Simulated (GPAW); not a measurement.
# Co3HgP (model structure): what the settings do to the optical spectrum

Settings are changed, step by step, from a base run on Co3HgP (model structure). The structure is a model built here, which may or may not match a known phase. It was built so: All Cd replaced by Hg and N replaced by P in the Pm-3m structure of CdCo3N. The cell given below was relaxed beforehand with the unnamed code.

Method: DFT, revPBE, plane-wave PAW (GPAW data sets), scalar-relativistic, RPA, optical limit, in GPAW 26.7.0.

Report form: the programs' logs are mostly left out.

## 1. Starting point

The structure is cubic, space group Pm-3m (No. 221). Conventional cell: a = 4.207 Å, b = 4.207 Å, c = 4.207 Å, α = 90.00°, β = 90.00°, γ = 90.00°. Nearest to Hg lie 12 Co at 2.97 Å. Nearest to Co lie 2 P at 2.10 Å and 8 Co at 2.97 Å and 4 Hg at 2.97 Å. Nearest to P lie 6 Co at 2.10 Å. All Cd replaced by Hg and N replaced by P in the Pm-3m structure of CdCo3N. Farther neighbours are not listed.

Coordinates:

```cif
data_structure
_symmetry_space_group_name_H-M 'P 1'
_symmetry_Int_Tables_number 1
_cell_length_a 4.2070
_cell_length_b 4.2070
_cell_length_c 4.2070
_cell_angle_alpha 90.000
_cell_angle_beta 90.000
_cell_angle_gamma 90.000
_cell_volume 74.46
loop_
_atom_site_label
_atom_site_type_symbol
_atom_site_fract_x
_atom_site_fract_y
_atom_site_fract_z
_atom_site_occupancy
Hg1 Hg 0.00000 0.00000 0.00000 1
Co2 Co 0.50000 0.50000 0.00000 1
Co3 Co 0.50000 0.00000 0.50000 1
Co4 Co 0.00000 0.50000 0.50000 1
P5 P 0.50000 0.50000 0.50000 1
```

## 2. Ground state

First the ground state: is it a metal or has it a gap?

This step: DFT, revPBE, plane-wave PAW (GPAW data sets), scalar-relativistic, ground state (GPAW 26.7.0).

Input file gs.py:

```python
from ase import Atoms
from ase.dft.bandgap import bandgap
from gpaw import GPAW, PW, FermiDirac

atoms = Atoms(['Hg', 'Co', 'Co', 'Co', 'P'],
              cell=[[4.20700308, 0.00000000, 0.00000000],
                    [0.00000000, 4.20700308, 0.00000000],
                    [0.00000000, 0.00000000, 4.20700308]],
              scaled_positions=[[0.00000000, 1.00000000, 1.00000000],
                                [0.50000000, 0.50000000, 1.00000000],
                                [0.50000000, 0.00000000, 0.50000000],
                                [1.00000000, 0.50000000, 0.50000000],
                                [0.50000000, 0.50000000, 0.50000000]],
              pbc=[True, True, True])
atoms.set_initial_magnetic_moments([0.0, 2.0, 2.0, 2.0, 0.0])
atoms.calc = GPAW(mode=PW(400), xc='revPBE', kpts={'size': (5, 5, 5), 'gamma': True},
                  occupations=FermiDirac(0.05), maxiter=150, txt='gs.txt')
print('energy (eV)', atoms.get_potential_energy())
print('Fermi level (eV)', atoms.calc.get_fermi_level())
print('valence electrons', atoms.calc.get_number_of_electrons())
print('gap (eV)', bandgap(atoms.calc, output=None)[0])
print('direct gap (eV)', bandgap(atoms.calc, direct=True, output=None)[0])
print('moments', atoms.get_magnetic_moments().round(3).tolist())
atoms.calc.write('gs.gpw')
```

Run with:

```
$ OMP_NUM_THREADS=1 python gs.py
```

Run time: 30 s. Hardware: 1 thread of Arm Neoverse V2, shared host; peak memory 0.17 GiB.

Read-outs, printed or worked out from the files:

* energy: -27.07 eV
* Fermi energy: 8.484 eV
* electrons: 50
* site moments: -0.035, 0.934, 0.934, 0.934, -0.02 μB

There are states at the Fermi level within the smearing, so the occupations stay smeared and the carriers get a Drude term.

## 3. Bands for the response

The response needs many more empty bands than the density does.

This step: DFT, revPBE, plane-wave PAW (GPAW data sets), scalar-relativistic, bands at fixed density (GPAW 26.7.0).

Input file nscf.py:

```python
from ase.dft.bandgap import bandgap
from gpaw import GPAW, FermiDirac

calc = GPAW('gs.gpw').fixed_density(kpts={'size': (8, 8, 8), 'gamma': True}, nbands=60, convergence={'bands': 54},
                                    occupations=FermiDirac(0.05), txt='nscf.txt')
print('gap (eV)', bandgap(calc, output=None)[0])
print('direct gap (eV)', bandgap(calc, direct=True, output=None)[0])
calc.write('full.gpw', mode='all')
```

Run with:

```
$ OMP_NUM_THREADS=1 python nscf.py
```

Elapsed: 2.1 min, on 1 thread; peak memory 0.27 GiB.

## 4. Dielectric function, RPA

Transitions between filled and empty bands, summed over the zone, give the optical response, so mesh, band count and broadening shape it.

The induced potential is part of this response.

This step: DFT, revPBE, plane-wave PAW (GPAW data sets), scalar-relativistic, RPA, optical limit (GPAW 26.7.0).

Input file df.py:

```python
from gpaw.response.df import DielectricFunction

df = DielectricFunction('full.gpw', frequencies={'type': 'nonlinear', 'domega0': 0.03, 'omega2': 8},
                        ecut=50,
                        eta=0.05,
                        nbands=54,
                        rate=0.2,
                        txt='df.txt')
for direction in ['x']:
    df.get_dielectric_function(xc='RPA', direction=direction, filename=f'df_{direction}.csv')
```

Run with:

```
$ OMP_NUM_THREADS=1 python df.py
```

Wall time 20 s (1 thread); peak memory 0.37 GiB.

Sum at mesh points, not converged in k. The Im ε, E ∥ x by photon energy; read off at these points:

photon energy (eV), Im ε, E ∥ x and a bar:
```
     0.75       53.7 ##############################
     1.00       23.3 #############
     1.50       15.9 #########
     2.00       12.3 #######
     2.50       11.6 ######
     3.00       12.7 #######
     3.43       15.5 ########
     3.50       14.3 ########
     4.00       10.3 ######
     4.50        7.8 ####
     5.00        5.9 ###
     5.50        7.7 ####
     6.00        5.2 ###
     6.50        4.6 ##
     7.00        6.0 ###
     7.50        4.5 ##
     8.00        3.7 ##
     8.50        4.2 ##
     9.00        2.7 #
     9.50        2.3 #
    10.00        1.7 #
    10.50        1.5 #
    11.00        1.5 #
    11.50        2.0 #
    12.00        1.5 #
    12.50        1.2 
    13.00        1.1 
    13.50        1.1 
    14.00        0.9 
    14.50        0.9 
    15.00        1.0 
    15.50        1.0 
    16.00        1.0 
    16.50        1.0 
    17.00        0.9 
    17.50        0.9 
    18.00        0.8 
    18.50        0.6 
    19.00        0.6 
    19.50        0.5 
    20.00        0.5 
    20.50        0.5 
    21.00        0.5 
    21.50        0.5 
    22.00        0.5 
    22.50        0.5 
    23.00        0.5 
    23.50        0.5
```

## 5. Tetrahedron sum

Tetrahedron integration interpolates energies linearly between mesh points.

Edit df.py of step 4 so:

```diff
@@ -6,2 +6,3 @@
                         nbands=54,
+                        integrationmode='tetrahedron integration',
                         rate=0.2,
```

Run with:

```
$ OMP_NUM_THREADS=1 python df.py
```

The job ended after 28 s (1 thread; peak memory 0.38 GiB).

The tetrahedron sum gives smoother curves; where it departs from the point sum, at least one of the two isn't converged on this mesh.

The runs together. Table of Im ε by photon energy; read off at these points:

| photon energy (eV) | base run | tetrahedron sum |
| --- | --- | --- |
| 0.75 | 53.7 | 45.1 |
| 1.00 | 23.3 | 22.2 |
| 1.50 | 15.9 | 17.2 |
| 2.00 | 12.3 | 12.2 |
| 2.50 | 11.6 | 10.9 |
| 3.00 | 12.7 | 12.6 |
| 3.43 | 15.5 | 15.9 |
| 3.50 | 14.3 | 15.3 |
| 4.00 | 10.3 | 11.0 |
| 4.50 | 7.82 | 7.54 |
| 5.00 | 5.85 | 6.93 |
| 5.50 | 7.74 | 7.70 |
| 6.00 | 5.16 | 5.92 |
| 6.50 | 4.64 | 4.46 |
| 7.00 | 5.95 | 4.88 |
| 7.50 | 4.54 | 4.61 |
| 8.00 | 3.70 | 3.89 |
| 8.50 | 4.17 | 3.54 |
| 9.00 | 2.73 | 2.97 |
| 9.50 | 2.27 | 2.51 |
| 10.00 | 1.69 | 1.91 |
| 10.50 | 1.51 | 1.63 |
| 11.00 | 1.49 | 1.53 |
| 11.50 | 1.95 | 1.84 |
| 12.00 | 1.49 | 1.65 |
| 12.50 | 1.19 | 1.27 |
| 13.00 | 1.09 | 1.16 |
| 13.50 | 1.08 | 1.09 |
| 14.00 | 0.875 | 0.903 |
| 14.50 | 0.862 | 0.897 |
| 15.00 | 1.00 | 0.958 |
| 15.50 | 0.972 | 0.949 |
| 16.00 | 0.997 | 0.965 |
| 16.50 | 0.966 | 1.01 |
| 17.00 | 0.899 | 0.976 |
| 17.50 | 0.857 | 0.866 |
| 18.00 | 0.757 | 0.742 |
| 18.50 | 0.643 | 0.664 |
| 19.00 | 0.585 | 0.586 |
| 19.50 | 0.501 | 0.536 |
| 20.00 | 0.495 | 0.516 |
| 20.50 | 0.511 | 0.506 |
| 21.00 | 0.549 | 0.544 |
| 21.50 | 0.524 | 0.568 |
| 22.00 | 0.541 | 0.550 |
| 22.50 | 0.491 | 0.498 |
| 23.00 | 0.500 | 0.458 |
| 23.50 | 0.467 | 0.454 |

## 6. One more variant

In this try the input is made faulty on purpose, to show what that does.

Input file df.py:

```python
from gpaw.response.df import DielectricFunction

df = DielectricFunction('full.gpw', frequencies={'type': 'nonlinear', 'domega0': 0.03, 'omega2': 8},
                        ecut=1,
                        eta=0.05,
                        nbands=54,
                        rate=0.2,
                        txt='df.txt')
for direction in ['x']:
    df.get_dielectric_function(xc='RPA', direction=direction, filename=f'df_{direction}.csv')
```

Run with:

```
$ OMP_NUM_THREADS=1 python df.py
```

It took 20 s on 1 thread; peak memory 0.3 GiB.

The run finished. A setting was moved off its sound value on purpose, so it serves as a test and not as the result.

The fault put into the input: a local-field cutoff so low that hardly any G vector is left.

The cure is to go back to the base run's input.

The runs together. Table of Im ε by photon energy; read off at these points:

| photon energy (eV) | sound run | this run |
| --- | --- | --- |
| 0.75 | 53.7 | 54.0 |
| 1.00 | 23.3 | 23.5 |
| 1.50 | 15.9 | 16.1 |
| 2.00 | 12.3 | 12.4 |
| 2.50 | 11.6 | 11.9 |
| 3.00 | 12.7 | 12.9 |
| 3.43 | 15.5 | 15.0 |
| 3.50 | 14.3 | 13.6 |
| 4.00 | 10.3 | 9.55 |
| 4.50 | 7.82 | 7.41 |
| 5.00 | 5.85 | 5.84 |
| 5.50 | 7.74 | 7.65 |
| 6.00 | 5.16 | 4.93 |
| 6.50 | 4.64 | 4.55 |
| 7.00 | 5.95 | 5.68 |
| 7.50 | 4.54 | 4.75 |
| 8.00 | 3.70 | 4.01 |
| 8.50 | 4.17 | 4.59 |
| 9.00 | 2.73 | 2.98 |
| 9.50 | 2.27 | 2.31 |
| 10.00 | 1.69 | 1.89 |
| 10.50 | 1.51 | 1.57 |
| 11.00 | 1.49 | 1.72 |
| 11.50 | 1.95 | 2.11 |
| 12.00 | 1.49 | 1.54 |
| 12.50 | 1.19 | 1.30 |
| 13.00 | 1.09 | 1.20 |
| 13.50 | 1.08 | 1.18 |
| 14.00 | 0.875 | 0.958 |
| 14.50 | 0.862 | 0.990 |
| 15.00 | 1.00 | 1.16 |
| 15.50 | 0.972 | 1.08 |
| 16.00 | 0.997 | 1.19 |
| 16.50 | 0.966 | 1.12 |
| 17.00 | 0.899 | 1.05 |
| 17.50 | 0.857 | 0.903 |
| 18.00 | 0.757 | 0.779 |
| 18.50 | 0.643 | 0.644 |
| 19.00 | 0.585 | 0.551 |
| 19.50 | 0.501 | 0.501 |
| 20.00 | 0.495 | 0.449 |
| 20.50 | 0.511 | 0.452 |
| 21.00 | 0.549 | 0.525 |
| 21.50 | 0.524 | 0.472 |
| 22.00 | 0.541 | 0.507 |
| 22.50 | 0.491 | 0.468 |
| 23.00 | 0.500 | 0.474 |
| 23.50 | 0.467 | 0.408 |

## 7. Local-field cutoff, 15 eV

The size of the dielectric matrix is changed.

Edit df.py of step 6 so:

```diff
@@ -3,3 +3,3 @@
 df = DielectricFunction('full.gpw', frequencies={'type': 'nonlinear', 'domega0': 0.03, 'omega2': 8},
-                        ecut=1,
+                        ecut=15,
                         eta=0.05,
```

Run with:

```
$ OMP_NUM_THREADS=1 python df.py
```

Run time: 21 s. Hardware: 1 thread; peak memory 0.3 GiB.

The local-field cutoff is low, so local fields may not be converged.

The runs together. Im ε against photon energy; read off at these points:

| photon energy (eV) | base run | local-field cutoff, 15 eV |
| --- | --- | --- |
| 0.7 | 50.8 | 51.0 |
| 1.0 | 23.3 | 23.4 |
| 2.0 | 12.3 | 12.4 |
| 3.0 | 12.7 | 12.9 |
| 3.4 | 15.1 | 14.8 |
| 4.0 | 10.3 | 9.54 |
| 5.0 | 5.85 | 5.82 |
| 6.0 | 5.16 | 5.00 |
| 7.0 | 5.95 | 5.77 |
| 8.0 | 3.70 | 3.98 |
| 9.0 | 2.73 | 2.93 |
| 10.0 | 1.69 | 1.90 |
| 11.0 | 1.49 | 1.71 |
| 12.0 | 1.49 | 1.60 |
| 13.0 | 1.09 | 1.12 |
| 14.0 | 0.875 | 0.921 |
| 15.0 | 1.00 | 1.10 |
| 16.0 | 0.997 | 1.09 |
| 17.0 | 0.899 | 0.985 |
| 18.0 | 0.757 | 0.829 |
| 19.0 | 0.585 | 0.627 |
| 20.0 | 0.495 | 0.502 |
| 21.0 | 0.549 | 0.612 |
| 22.0 | 0.541 | 0.533 |
| 23.0 | 0.500 | 0.484 |

## 8. Carrier damping, 0.4 eV

The carriers' scattering rate is a typed number in the Drude term.

Input file df.py:

```python
from gpaw.response.df import DielectricFunction

df = DielectricFunction('full.gpw', frequencies={'type': 'nonlinear', 'domega0': 0.03, 'omega2': 8},
                        ecut=50,
                        eta=0.05,
                        nbands=54,
                        rate=0.4,
                        txt='df.txt')
for direction in ['x']:
    df.get_dielectric_function(xc='RPA', direction=direction, filename=f'df_{direction}.csv')
```

Run with:

```
$ OMP_NUM_THREADS=1 python df.py
```

Wall time 21 s (1 thread); peak memory 0.37 GiB.

The runs together. Table of Im ε by photon energy; read off at these points:

| photon energy (eV) | base run | carrier damping, 0.4 eV |
| --- | --- | --- |
| 0.7 | 50.8 | - |
| 1.0 | 23.3 | - |
| 1.3 | 20.0 | 21.1 |
| 2.0 | 12.3 | 12.6 |
| 3.0 | 12.7 | 12.8 |
| 3.4 | 15.1 | 15.1 |
| 4.0 | 10.3 | 10.3 |
| 5.0 | 5.85 | 5.88 |
| 6.0 | 5.16 | 5.18 |
| 7.0 | 5.95 | 5.96 |
| 8.0 | 3.70 | 3.71 |
| 9.0 | 2.73 | 2.74 |
| 10.0 | 1.69 | 1.70 |
| 11.0 | 1.49 | 1.49 |
| 12.0 | 1.49 | 1.50 |
| 13.0 | 1.09 | 1.09 |
| 14.0 | 0.875 | 0.876 |
| 15.0 | 1.00 | 1.00 |
| 16.0 | 0.997 | 0.998 |
| 17.0 | 0.899 | 0.899 |
| 18.0 | 0.757 | 0.758 |
| 19.0 | 0.585 | 0.585 |
| 20.0 | 0.495 | 0.496 |
| 21.0 | 0.549 | 0.550 |
| 22.0 | 0.541 | 0.541 |
| 23.0 | 0.500 | 0.501 |

The most distinct maxima of the Im ε (base run) lie at 0.75 and 3.43 eV, the highest at 0.748 eV.

## 9. Results

**Reading.** The carriers' damping of 0.2 eV is typed, not computed; it shapes the response at the lowest energies. Spin-orbit coupling is left out although heavy atoms are present. The magnetic state comes from one start and need not be the lowest. The curves end at 24 eV, about where the summed bands run out. In this version of GPAW the matrix elements of the optical limit are incomplete, which can lower ε − 1 by up to a tenth where first-row anions or d states rule, and shift it by more in d metals. GPAW's carrier term has the form −ωp²/(ω + i·rate)², which damps like twice the rate and fails at low energy, so the curves leave the lowest energies out. In the base run the sum runs over mesh points 0.19 Å⁻¹ apart with no interpolation, so peaks are partly noise of the mesh, and the Drude plasma energy, a sum over the Fermi surface, isn't converged.

[Machine, clock and banner lines and Python warnings are left out of the logs.]

[Logs are printed without paths, hosts, clocks, repeated set-up lines and the standing remarks that a program may print on its own settings, such as how far it seeks lower states.]

[Hosts, paths, dates, database ids (printed as entryN), source tags and the programs' standing remarks are cut or masked in the printed files.]
